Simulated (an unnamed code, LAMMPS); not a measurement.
**Molecular dynamics of ionic liquid Pyr13+ FSI- on graphene at 300 K (204 atoms)**

Wanted: a short trajectory of ionic liquid Pyr13+ FSI- on graphene at 300 K (204 atoms) with its pair distributions.

Method: Kohn-Sham DFT, RPBE+D3(BJ), PAW (set soft_2), plane waves, in the unnamed code.

## Step 1: The structure

The cell holds 204 atoms: 92 C, 8 N, 72 H, 8 S, 16 O and 8 F. Cell: a = 12.300 Å, b = 12.783 Å, c = 13.202 Å, α = 90.0°, β = 90.0°, γ = 90.0°. It derives from C (1 layer(s) of graphene, 5 x 3 rectangular cells, a = 2.46 A). 4 Pyr13+, 4 FSI- placed at random, at 1.33 g/cm³, on a fixed slab of 1 layer(s) of graphene, 5 x 3 rectangular cells, a = 2.46 Å, filling the gap to the slab's periodic image; overlaps pushed apart, then 10 ps at 700 K with MMFF94 bonds, angles, torsions, charges and radii (Halgren, J. Comput. Chem. 17, 490 (1996)) in harmonic and 12-6 forms; UFF radii (Rappe et al., J. Am. Chem. Soc. 114, 10024 (1992)) and scaled formal charges on the fixed solid; charges of ions scaled by 0.8. Snapshot after 30 ps at 300 K and fixed volume. Regions: solid, 60 atoms (60 C); liquid, 144 atoms (32 C, 8 N, 72 H, 8 S, 16 O and 8 F).

What the set-up can't give: The network of contacts between molecules at the start is that of the classical potential that made the cell. One k-point is far too coarse for the carbon or group-IV sheet, and it can put spurious forces of up to about 1 eV/Å on the sheet's atoms. Only the Γ point is sampled, in a cell whose shortest periodic width is 12 Å.

## Step 2: Single point at the start

The forces at the start show how far the geometry lies from a minimum of this functional.

File input.yaml:

```yaml
crystal:
  lattice:
    - [12.3, 0.0, 0.0]
    - [0.0, 12.78253, 0.0]
    - [0.0, 0.0, 13.20208]
  atoms:
    - { symbol: C, position: [0.0, 0.0, 0.0] }
    - { symbol: C, position: [0.1, 0.05555, 0.0] }
    - { symbol: C, position: [0.1, 0.16666, 0.0] }
    - { symbol: C, position: [0.0, 0.22222, 0.0] }
    [... 194 atom lines left out ...]
    - { symbol: O, position: [0.39437, 0.88659, 0.58391] }
    - { symbol: F, position: [0.32518, 0.84077, 0.74519] }
    - { symbol: S, position: [0.62424, 0.92935, 0.69866] }
    - { symbol: O, position: [0.63943, 0.03088, 0.74807] }
    - { symbol: O, position: [0.64812, 0.91952, 0.59282] }
    - { symbol: F, position: [0.72624, 0.86672, 0.74591] }
kpoints:
  mp_grid: { grid: [1, 1, 1] }
hamiltonian:
  xc: rpbe
  dispersion: d3bj
scf:
  occupations: { method: fermi_dirac, width: 0.025 }
output:
  forces: true
```

Started as:

```sh
dft run input.yaml --threads 4 --pin off --max-ram 8192MiB --backend cpu --events-out ev --progress --plain --runs-dir out
```

Wall time 32 s (4 threads of Arm Neoverse V2, shared host); peak memory 3.1 GiB; 2.1 min of CPU time.

The run gave:

```yaml
free_energy: -50317.4669 eV
free_energy_per_atom: -246.6542 eV/atom
scf_cycles: 11
r_m_s_force_component: 0.8222 eV/Å
longest_force: 4.369 eV/Å
fermi_energy: 3.265 eV
```

The r.m.s. force component of 0.82 eV/Å sets the starting point.

Neighbours are counted within 1.85 Å (C-C), 1.34 Å (C-H), 1.79 Å (C-N), 1.88 Å (O-S), 1.98 Å (F-S), 2.02 Å (N-S), cutoffs set anew for this text.

Length of the force by element and coordination:

| element | coordination | atoms | mean length of the force (eV/Å) | spread | least | most |
| --- | --- | --- | --- | --- | --- | --- |
| C | all | 92 | 0.692 | 1.02 | 0.0105 | 4.26 |
| C | 3 | 60 | 0.0403 | 0.0197 | 0.0105 | 0.0985 |
| C | 4 | 32 | 1.91 | 0.839 | 0.590 | 4.26 |
| F | all | 8 | 1.12 | 0.290 | 0.792 | 1.59 |
| H | all | 72 | 1.08 | 0.602 | 0.131 | 3.15 |
| N | all | 8 | 1.71 | 0.773 | 0.310 | 3.06 |
| N | 2 | 4 | 1.81 | 1.01 | 0.310 | 3.06 |
| N | 4 | 4 | 1.61 | 0.405 | 1.13 | 2.08 |
| O | all | 16 | 1.24 | 0.561 | 0.403 | 2.22 |
| S | all | 8 | 3.32 | 0.967 | 1.69 | 4.37 |

## Step 3: Dynamics at 300 K

A Nosé–Hoover thermostat steers the temperature while disturbing the dynamics little. The time step is 0.5 fs, short enough for the stretching of bonds to hydrogen.

input.yaml, as its differences from that of step 2:

```diff
@@ -16 +16,8 @@
   forces: true
+md:
+  timestep: 0.5
+  n_steps: 80
+  ensemble: nvt_nose_hoover
+  temperature: 300
+  initial_velocities: maxwell_boltzmann
+  seed: 9870
```

Elapsed: 25 min, on 4 threads; peak memory 3.5 GiB.

The program notes that it switched symmetry off.

Rows from the run:

| time (fs) | T (K) | potential (meV/atom) | conserved (meV/atom) |
| --- | --- | --- | --- |
| 0.0 | 300 | 0.0 | 0.00 |
| 2.5 | 303 | -0.4 | -0.03 |
| 5.5 | 262 | 4.9 | 0.01 |
| 8.0 | 270 | 3.8 | -0.02 |
| 10.5 | 275 | 3.3 | 0.00 |
| 13.5 | 285 | 2.0 | -0.03 |
| 16.0 | 258 | 5.5 | 0.00 |
| 18.5 | 266 | 4.4 | -0.01 |
| 21.5 | 288 | 1.7 | 0.01 |
| 24.0 | 317 | -2.1 | -0.03 |
| 26.5 | 310 | -1.1 | 0.00 |
| 29.5 | 313 | -1.5 | -0.02 |
| 32.0 | 305 | -0.3 | 0.01 |
| 34.5 | 310 | -1.1 | -0.03 |
| 37.5 | 287 | 2.0 | 0.00 |
| 40.0 | 287 | 2.0 | -0.01 |

Mean square displacement from the first frame to the last: C 0.016 Å², N 0.054 Å², H 0.11 Å², S 0.030 Å², O 0.059 Å², F 0.077 Å².

Mean square displacement against time lag:

| time lag (fs) | C (Å²) | F (Å²) | H (Å²) | N (Å²) | O (Å²) | S (Å²) |
| --- | --- | --- | --- | --- | --- | --- |
| 0.50 | 1.1e-5 | 1.9e-5 | 1.9e-4 | 2.5e-5 | 1.6e-5 | 9.2e-6 |
| 1.00 | 4.3e-5 | 7.7e-5 | 7.4e-4 | 9.9e-5 | 6.3e-5 | 3.7e-5 |
| 2.00 | 1.7e-4 | 3.1e-4 | 0.00286 | 4.0e-4 | 2.5e-4 | 1.5e-4 |
| 2.50 | 2.6e-4 | 4.8e-4 | 0.00435 | 6.2e-4 | 3.9e-4 | 2.3e-4 |
| 3.50 | 4.9e-4 | 9.4e-4 | 0.00794 | 0.00121 | 7.6e-4 | 4.4e-4 |
| 4.50 | 7.9e-4 | 0.00156 | 0.0120 | 0.00199 | 0.00125 | 7.2e-4 |
| 5.00 | 9.6e-4 | 0.00192 | 0.0140 | 0.00245 | 0.00154 | 8.8e-4 |
| 6.00 | 0.00133 | 0.00276 | 0.0181 | 0.00349 | 0.00220 | 0.00126 |
| 7.00 | 0.00173 | 0.00375 | 0.0219 | 0.00469 | 0.00297 | 0.00169 |
| 7.50 | 0.00195 | 0.00430 | 0.0237 | 0.00534 | 0.00339 | 0.00192 |
| 8.50 | 0.00239 | 0.00550 | 0.0273 | 0.00673 | 0.00431 | 0.00243 |
| 9.00 | 0.00261 | 0.00615 | 0.0290 | 0.00746 | 0.00480 | 0.00270 |
| 10.00 | 0.00307 | 0.00756 | 0.0327 | 0.00899 | 0.00586 | 0.00326 |
| 11.00 | 0.00353 | 0.00911 | 0.0366 | 0.0106 | 0.00700 | 0.00387 |
| 11.50 | 0.00376 | 0.00993 | 0.0386 | 0.0114 | 0.00760 | 0.00418 |
| 12.50 | 0.00422 | 0.0117 | 0.0426 | 0.0131 | 0.00886 | 0.00483 |
| 13.50 | 0.00466 | 0.0135 | 0.0466 | 0.0148 | 0.0102 | 0.00550 |
| 14.00 | 0.00487 | 0.0145 | 0.0484 | 0.0156 | 0.0109 | 0.00585 |
| 15.00 | 0.00528 | 0.0165 | 0.0516 | 0.0173 | 0.0123 | 0.00655 |
| 15.50 | 0.00548 | 0.0176 | 0.0529 | 0.0181 | 0.0130 | 0.00691 |
| 16.50 | 0.00586 | 0.0198 | 0.0548 | 0.0197 | 0.0146 | 0.00765 |
| 17.50 | 0.00623 | 0.0220 | 0.0558 | 0.0213 | 0.0162 | 0.00841 |
| 18.00 | 0.00640 | 0.0232 | 0.0560 | 0.0221 | 0.0170 | 0.00879 |
| 19.00 | 0.00675 | 0.0256 | 0.0560 | 0.0237 | 0.0186 | 0.00959 |
| 20.00 | 0.00709 | 0.0281 | 0.0559 | 0.0251 | 0.0203 | 0.0104 |

The drift taken off is the plain mean over atoms, not the centre of mass, so with hydrogen in the cell the heavy atoms' values at short lags are too large.

Over the second half of 40 fs the temperature averages 302 K with swings of 11 K r.m.s. The conserved energy stays within 0.03 meV/atom. From first frame to last H has the largest mean square displacement, 0.11 Å² at the end; the farthest move is 0.70 Å. The run spans 0.04 ps, too short for its means to be equilibrium values.

## Step 4: Local order late in the run

The g(r) is a mean over the second half; what follows it is taken at the last frame.

Bonds before and after, by the cutoffs listed below:

| pair | bonds before | bonds after | mean before (Å) | mean after (Å) | spread before (Å) | spread after (Å) |
| --- | --- | --- | --- | --- | --- | --- |
| C-C | 110 | 110 | 1.437 | 1.439 | 0.038 | 0.044 |
| C-H | 72 | 72 | 1.094 | 1.100 | 0.033 | 0.032 |
| C-N | 16 | 16 | 1.505 | 1.509 | 0.022 | 0.027 |
| O-S | 16 | 16 | 1.453 | 1.445 | 0.017 | 0.022 |
| F-S | 8 | 8 | 1.596 | 1.640 | 0.017 | 0.050 |
| N-S | 8 | 8 | 1.567 | 1.554 | 0.031 | 0.017 |

Density 1.56 g/cm³, 10.18 Å³ an atom.

Mean of 15 frames. Pair distribution functions g(r), in bins of 0.2 Å:

| r (Å) | total | C-C | C-H | C-O | C-F | C-N | C-S |
| --- | --- | --- | --- | --- | --- | --- | --- |
| 1.00 | 1.32 | 0.00 | 4.16 | 0.00 | 0.00 | 0.00 | 0.00 |
| 1.20 | 1.05 | 0.00 | 3.31 | 0.00 | 0.00 | 0.00 | 0.00 |
| 1.40 | 2.25 | 9.12 | 0.00 | 0.00 | 0.00 | 2.73 | 0.00 |
| 1.60 | 0.72 | 1.23 | 0.00 | 0.00 | 0.00 | 5.06 | 0.00 |
| 1.80 | 0.55 | 0.00 | 0.00 | 0.00 | 0.00 | 0.00 | 0.00 |
| 2.00 | 0.26 | 0.00 | 0.23 | 0.00 | 0.00 | 0.00 | 0.00 |
| 2.20 | 1.02 | 0.04 | 1.93 | 0.00 | 0.00 | 0.00 | 0.00 |
| 2.40 | 2.02 | 6.42 | 0.38 | 0.00 | 0.00 | 1.44 | 0.00 |
| 2.60 | 1.02 | 0.52 | 0.86 | 0.00 | 0.00 | 0.78 | 0.00 |
| 2.80 | 1.13 | 2.19 | 0.99 | 0.12 | 0.00 | 0.00 | 0.00 |
| 3.00 | 0.60 | 0.16 | 0.60 | 0.30 | 0.91 | 0.00 | 0.00 |
| 3.20 | 0.64 | 0.10 | 0.82 | 0.54 | 0.79 | 0.03 | 0.02 |
| 3.40 | 0.77 | 0.16 | 1.06 | 0.93 | 0.80 | 0.19 | 0.08 |
| 3.60 | 0.74 | 0.30 | 0.67 | 1.00 | 0.90 | 0.56 | 0.30 |
| 3.80 | 1.32 | 2.86 | 0.72 | 1.25 | 1.69 | 0.72 | 0.30 |
| 4.00 | 0.87 | 0.48 | 0.83 | 0.81 | 1.05 | 0.70 | 0.91 |
| 4.20 | 1.22 | 2.22 | 0.90 | 0.60 | 0.92 | 0.60 | 1.42 |
| 4.40 | 0.95 | 0.71 | 0.86 | 1.16 | 1.06 | 0.55 | 1.63 |
| 4.60 | 0.89 | 0.41 | 0.90 | 1.06 | 1.43 | 0.83 | 1.48 |
| 4.80 | 0.90 | 0.76 | 0.84 | 0.67 | 1.15 | 0.98 | 0.95 |
| 5.00 | 1.14 | 1.93 | 0.80 | 0.71 | 1.05 | 0.96 | 1.35 |
| 5.20 | 1.11 | 1.69 | 0.82 | 1.02 | 1.03 | 1.03 | 1.25 |
| 5.40 | 0.93 | 0.60 | 0.92 | 1.17 | 0.98 | 0.97 | 0.99 |
| 5.60 | 1.00 | 0.96 | 0.86 | 1.05 | 1.47 | 1.21 | 1.30 |
| 5.80 | 0.99 | 0.76 | 1.00 | 1.10 | 1.33 | 1.27 | 1.37 |
| 6.00 | 0.91 | 0.59 | 0.95 | 1.12 | 1.04 | 1.26 | 1.20 |
| 6.20 | 1.09 | 1.48 | 0.99 | 1.08 | 1.10 | 1.02 | 1.32 |
| 6.40 | 1.05 | 1.20 | 0.99 | 1.00 | 1.12 | 1.12 | 0.75 |

Bonds by pair of elements; cutoffs follow the first minimum of g(r), held within bounds set by covalent radii, and pairs that aren't listed don't count as bonded:

| pair A-B | cutoff (Å) | bonds | mean length (Å) | spread (Å) | shortest (Å) | B about A | A about B |
| --- | --- | --- | --- | --- | --- | --- | --- |
| C-C | 1.85 | 110 | 1.44 | 0.044 | 1.37 | 2.39 | 2.39 |
| C-H | 1.34 | 72 | 1.1 | 0.032 | 1.02 | 0.783 | 1 |
| C-N | 1.79 | 16 | 1.51 | 0.027 | 1.46 | 0.174 | 2 |
| O-S | 1.93 | 16 | 1.45 | 0.022 | 1.40 | 1 | 2 |
| F-S | 1.98 | 8 | 1.64 | 0.05 | 1.57 | 1 | 1 |
| N-S | 2.12 | 8 | 1.55 | 0.017 | 1.52 | 1 | 1 |

How many atoms have how many bonded neighbours:

| element | mean | 1 | 2 | 3 | 4 |
| --- | --- | --- | --- | --- | --- |
| C | 3.35 | 0 | 0 | 60 | 32 |
| F | 1 | 8 | 0 | 0 | 0 |
| H | 1 | 72 | 0 | 0 | 0 |
| N | 3 | 0 | 4 | 0 | 4 |
| O | 1 | 16 | 0 | 0 | 0 |
| S | 4 | 0 | 0 | 0 | 8 |

Bond angles, per cent of each kind in bins of 5°:

| angle (°) | C-C-C | C-C-H | H-C-H | H-C-N | C-N-C |
| --- | --- | --- | --- | --- | --- |
| 95–100 | 1.0 | 1.2 | 2.1 | 2.8 | 0.0 |
| 100–105 | 2.6 | 3.6 | 20.8 | 25.0 | 16.7 |
| 105–110 | 1.6 | 33.3 | 41.7 | 47.2 | 25.0 |
| 110–115 | 1.0 | 41.7 | 33.3 | 13.9 | 54.2 |
| 115–120 | 46.9 | 15.5 | 2.1 | 11.1 | 4.2 |
| 120–125 | 46.9 | 4.8 | 0.0 | 0.0 | 0.0 |

Bond angles (no mean is given where the spread exceeds 20°):

| angle | count | mean (°) | spread (°) |
| --- | --- | --- | --- |
| C-C-C | 192 | 119 | 4.2 |
| C-C-H | 84 | 111 | 4.5 |
| H-C-H | 48 | 108 | 4.1 |
| H-C-N | 36 | 108 | 4.7 |
| C-N-C | 24 | 110 | 3.5 |

Bond length by coordination (bonds to H left out):

| element | coordination | atoms | mean bond length (Å) |
| --- | --- | --- | --- |
| C | 3 | 60 | 1.42 |
| C | 4 | 32 | 1.51 |
| N | 2 | 4 | 1.55 |
| N | 4 | 4 | 1.51 |

Rings of the network by King's shortest-path rule, up to 12 atoms, one path for each pair of neighbours; H, halogens, alkali and alkaline-earth atoms are left out, and the last column divides by all other atoms, bonded or not:

| ring size (atoms) | rings | per network atom |
| --- | --- | --- |
| 5 | 4 | 0.032 |
| 6 | 30 | 0.242 |

With the cutoffs above, 65 % of C atoms have 3, all F atoms have 1, all H atoms have 1 and 50 % of N atoms have 2 and as many 4 bonded neighbours. The C-C-C angle averages 119° with a spread of 4°. Rings of 6 atoms are the most common (88 % of those counted); sizes run from 5 to 6.

## Step 5: Single point at the last frame

The last frame is solved again with fuller output, to read the electronic structure of a thermally displaced geometry.

File input.yaml:

```yaml
crystal:
  lattice:
    - [12.3, 0.0, 0.0]
    - [0.0, 12.78253, 0.0]
    - [0.0, 0.0, 13.20208]
  atoms:
    - { symbol: C, position: [0.99771, 0.99888, 0.0059] }
    - { symbol: C, position: [0.10052, 0.05556, 0.00437] }
    - { symbol: C, position: [0.0978, 0.1683, 0.00413] }
    - { symbol: C, position: [0.00021, 0.22284, 0.00133] }
    [... 194 atom lines left out ...]
    - { symbol: O, position: [0.38559, 0.87097, 0.59059] }
    - { symbol: F, position: [0.33811, 0.83345, 0.77119] }
    - { symbol: S, position: [0.6303, 0.93069, 0.70044] }
    - { symbol: O, position: [0.64452, 0.03268, 0.74055] }
    - { symbol: O, position: [0.65771, 0.92625, 0.59371] }
    - { symbol: F, position: [0.7168, 0.8575, 0.75895] }
kpoints:
  mp_grid: { grid: [1, 1, 1] }
hamiltonian:
  xc: rpbe
  dispersion: d3bj
scf:
  occupations: { method: fermi_dirac, width: 0.025 }
output:
  forces: true
  stress: true
  populations: true
  dos:
    method: { smearing: { sigma: 0.15 } }
    de: 0.1
    projected:
      site_lists:
        C: [C]
        F: [F]
        H: [H]
        "N": ["N"]
        O: [O]
        solid: [0, 1, 2, 3, 4, 5, 6, 7, 8, 9, 10, 11, 12, 13, 14, 15, 16, 17, 18, 19, 20, 21, 22, 23, 24, 25, 26, 27, 28, 29, 30, 31, 32, 33, 34, 35, 36, 37, 38, 39, 40, 41, 42, 43, 44, 45, 46, 47, 48, 49, 50, 51, 52, 53, 54, 55, 56, 57, 58, 59]
  eigenvalues: true
  write_density: true
  write_potential: true
  volumetric_format: npy
  elf: true
```

The job ended after 63 s (4 threads; peak memory 3.2 GiB; 4.1 min of CPU time).

Numbers from this run:

- free energy: -50317.0696 eV
- free energy per atom: -246.6523 eV/atom
- SCF cycles: 11
- pressure: 1.98 GPa
- r.m.s. force component: 0.8744 eV/Å
- longest force: 4.441 eV/Å
- Fermi energy: 3.266 eV
- spilling of the projection: 0.01427

Neighbours are counted within 1.85 Å (C-C), 1.34 Å (C-H), 1.79 Å (C-N), 1.93 Å (O-S), 1.98 Å (F-S), 2.12 Å (N-S), the cutoffs taken from the dynamics.

Length of the force by element and coordination:

| element | coordination | atoms | mean length of the force (eV/Å) | spread | least | most |
| --- | --- | --- | --- | --- | --- | --- |
| C | all | 92 | 1.51 | 0.735 | 0.227 | 3.38 |
| C | 3 | 60 | 1.38 | 0.700 | 0.227 | 3.38 |
| C | 4 | 32 | 1.76 | 0.736 | 0.457 | 3.28 |
| F | all | 8 | 1.13 | 0.286 | 0.651 | 1.44 |
| H | all | 72 | 0.984 | 0.521 | 0.259 | 3.06 |
| N | all | 8 | 1.70 | 0.924 | 0.573 | 3.17 |
| N | 2 | 4 | 1.93 | 1.17 | 0.573 | 3.17 |
| N | 4 | 4 | 1.48 | 0.489 | 0.909 | 2.26 |
| O | all | 16 | 1.24 | 0.537 | 0.649 | 2.61 |
| S | all | 8 | 2.30 | 0.894 | 1.53 | 4.44 |

Löwdin charges by element and coordination (they lack the spilled electrons, 0.048 e an atom on average):

| element | coordination | atoms | mean charge (e) | spread | least | most |
| --- | --- | --- | --- | --- | --- | --- |
| C | all | 92 | -0.0625 | 0.150 | -0.461 | 0.0526 |
| C | 3 | 60 | 0.04 | 0.0061 | 0.0281 | 0.0526 |
| C | 4 | 32 | -0.255 | 0.0916 | -0.461 | -0.143 |
| F | all | 8 | -0.412 | 0.0205 | -0.456 | -0.384 |
| H | all | 72 | 0.199 | 0.0202 | 0.152 | 0.243 |
| N | all | 8 | -0.384 | 0.500 | -0.902 | 0.128 |
| N | 2 | 4 | -0.883 | 0.0212 | -0.902 | -0.849 |
| N | 4 | 4 | 0.115 | 0.0073 | 0.110 | 0.128 |
| O | all | 16 | -0.734 | 0.0277 | -0.799 | -0.693 |
| S | all | 8 | 2.41 | 0.0411 | 2.35 | 2.48 |

By region:

| region | atoms | mean length of the force (eV/Å) |
| --- | --- | --- |
| solid | 60 | 1.38 |
| liquid | 144 | 1.30 |

Density of states as counts of states in windows of 1 eV (from the Fermi level), total and the larger projections:

| from (eV) | to (eV) | total | C p | solid | O p | H s | F p | C s |
| --- | --- | --- | --- | --- | --- | --- | --- | --- |
| -14 | -13 | 24.9 | 6.5 | 9.9 | 0.2 | 2.2 | 0.6 | 8.7 |
| -13 | -12 | 14.6 | 9.3 | 12.5 | 0.0 | 0.5 | 0.0 | 4.4 |
| -12 | -11 | 25.2 | 8.9 | 5.3 | 0.2 | 4.9 | 1.0 | 7.2 |
| -11 | -10 | 23.1 | 9.7 | 9.7 | 0.8 | 1.7 | 3.2 | 3.3 |
| -10 | -9 | 36.2 | 18.4 | 13.9 | 1.2 | 3.4 | 2.4 | 4.7 |
| -9 | -8 | 39.7 | 16.2 | 8.7 | 6.4 | 3.7 | 2.4 | 1.7 |
| -8 | -7 | 61.4 | 35.8 | 25.0 | 6.5 | 5.5 | 4.2 | 2.2 |
| -7 | -6 | 65.1 | 38.3 | 23.3 | 4.4 | 7.0 | 9.6 | 1.0 |
| -6 | -5 | 85.1 | 44.9 | 22.8 | 9.6 | 10.2 | 12.8 | 1.2 |
| -5 | -4 | 72.4 | 35.1 | 17.3 | 17.6 | 10.0 | 3.7 | 0.4 |
| -4 | -3 | 44.6 | 19.4 | 17.3 | 18.1 | 1.5 | 2.5 | 0.0 |
| -3 | -2 | 25.5 | 11.5 | 11.3 | 9.2 | 0.0 | 0.7 | 0.0 |
| -2 | -1 | 11.2 | 7.3 | 7.3 | 2.1 | 0.0 | 0.1 | 0.0 |
| -1 | 0 | 2.2 | 2.1 | 2.1 | 0.0 | 0.0 | 0.0 | 0.0 |
| 0 | 1 | 1.3 | 1.3 | 1.3 | 0.0 | 0.0 | 0.0 | 0.0 |
| 1 | 2 | 15.9 | 15.3 | 15.3 | 0.0 | 0.0 | 0.0 | 0.0 |
| 2 | 3 | 4.2 | 0.9 | 0.8 | 0.3 | 0.6 | 0.3 | 0.3 |
| 3 | 4 | 29.6 | 10.0 | 7.8 | 1.9 | 4.4 | 1.3 | 1.4 |
| 4 | 5 | 47.0 | 18.3 | 12.5 | 2.2 | 6.7 | 0.6 | 2.2 |

Between -26 and -14 eV lie 136 more states.

Not all projections were asked for or kept, so they needn't add up to the total.

The levels nearest the highest filled one (over half full), pooled over k-points and spins:

| level less the highest filled one (eV) | occupation |
| --- | --- |
| -0.885 | 2 |
| -0.685 | 2 |
| -0.515 | 2 |
| -0.428 | 2 |
| -0.019 | 2 |
| 0 | 2 |
| 2.02 | 0 |
| 2.03 | 0 |
| 2.26 | 0 |
| 2.36 | 0 |
| 2.65 | 0 |
| 2.71 | 0 |

Planar average of the electrostatic potential energy along the normal, with the Fermi level as zero, after a running mean with a triangular window 4 Å wide at its base:

| height (Å) | potential energy (eV) |
| --- | --- |
| 0.0 | -9.27 |
| 0.4 | -8.12 |
| 0.7 | -6.38 |
| 1.2 | -3.53 |
| 1.5 | -1.79 |
| 1.9 | 0.05 |
| 2.2 | 0.40 |
| 2.6 | -0.28 |
| 2.9 | -1.09 |
| 3.4 | -2.28 |
| 3.7 | -2.84 |
| 4.1 | -3.16 |
| 4.5 | -2.94 |
| 4.8 | -2.58 |
| 5.3 | -1.77 |
| 5.6 | -1.17 |
| 6.0 | -0.43 |
| 6.3 | -0.11 |
| 6.7 | 0.10 |
| 7.0 | 0.01 |
| 7.5 | -0.51 |
| 7.8 | -1.03 |
| 8.2 | -1.85 |
| 8.5 | -2.31 |
| 8.9 | -2.70 |
| 9.4 | -2.52 |
| 9.7 | -2.03 |
| 10.1 | -0.80 |
| 10.4 | 0.13 |
| 10.9 | 1.22 |
| 11.1 | 1.27 |
| 11.6 | -0.13 |
| 11.9 | -1.81 |
| 12.3 | -4.84 |
| 12.6 | -6.87 |
| 13.1 | -9.04 |

Mean Löwdin charges: C -0.06, F -0.41, H +0.20, N -0.38, O -0.73, S +2.41 e (they miss 1.4 % of the electrons, so they add up to more than the cell's charge).

## Step 6: Summary of results

```yaml
mean_temperature_second_half: 302.2 K
temperature_swing_second_half: 11.49 K
slope_of_the_conserved_energy_against_time_by_least_squares: 0.0888 meV/atom/ps
free_energy_per_atom: -246.6523 eV/atom
pressure: 1.98 GPa
r_m_s_force_component: 0.8744 eV/Å
wall_time_of_the_3_dft_runs: 27 min
```

**Reading.** Over the second half of 40 fs the temperature averages 302 K with swings of 11 K r.m.s. The conserved energy stays within 0.03 meV/atom. The run spans 0.04 ps, too short for its means to be equilibrium values. With the cutoffs above, 65 % of C atoms have 3, all F atoms have 1, all H atoms have 1 and 50 % of N atoms have 2 and as many 4 bonded neighbours. No gap is quoted: the bands of a honeycomb sheet meet or nearly meet at one point of the zone, so the spacing of levels depends on whether the mesh holds it and on how the neighbours disturb the sheet.

**Limits.** The network of contacts between molecules at the start is that of the classical potential that made the cell; DFT moved the atoms only locally, and no bond changed. The pressure of 2.0 GPa is that of one thermal frame at a volume set beforehand, without the kinetic term and with the strain of bonds inside molecules.

[Logs are printed without paths, hosts, clocks, repeated set-up lines and the standing remarks that a program may print on its own settings, such as how far it seeks lower states.]

[Hosts, paths, dates, database ids (printed as entryN), source tags and the programs' standing remarks are cut or masked in the printed files.]

[The MMFF94 radii named for the starting cell were scaled by 0.96; in molecules described by MMFF94, hydrogen bound to N, O or S took a small fixed 12-6 site in their place.]
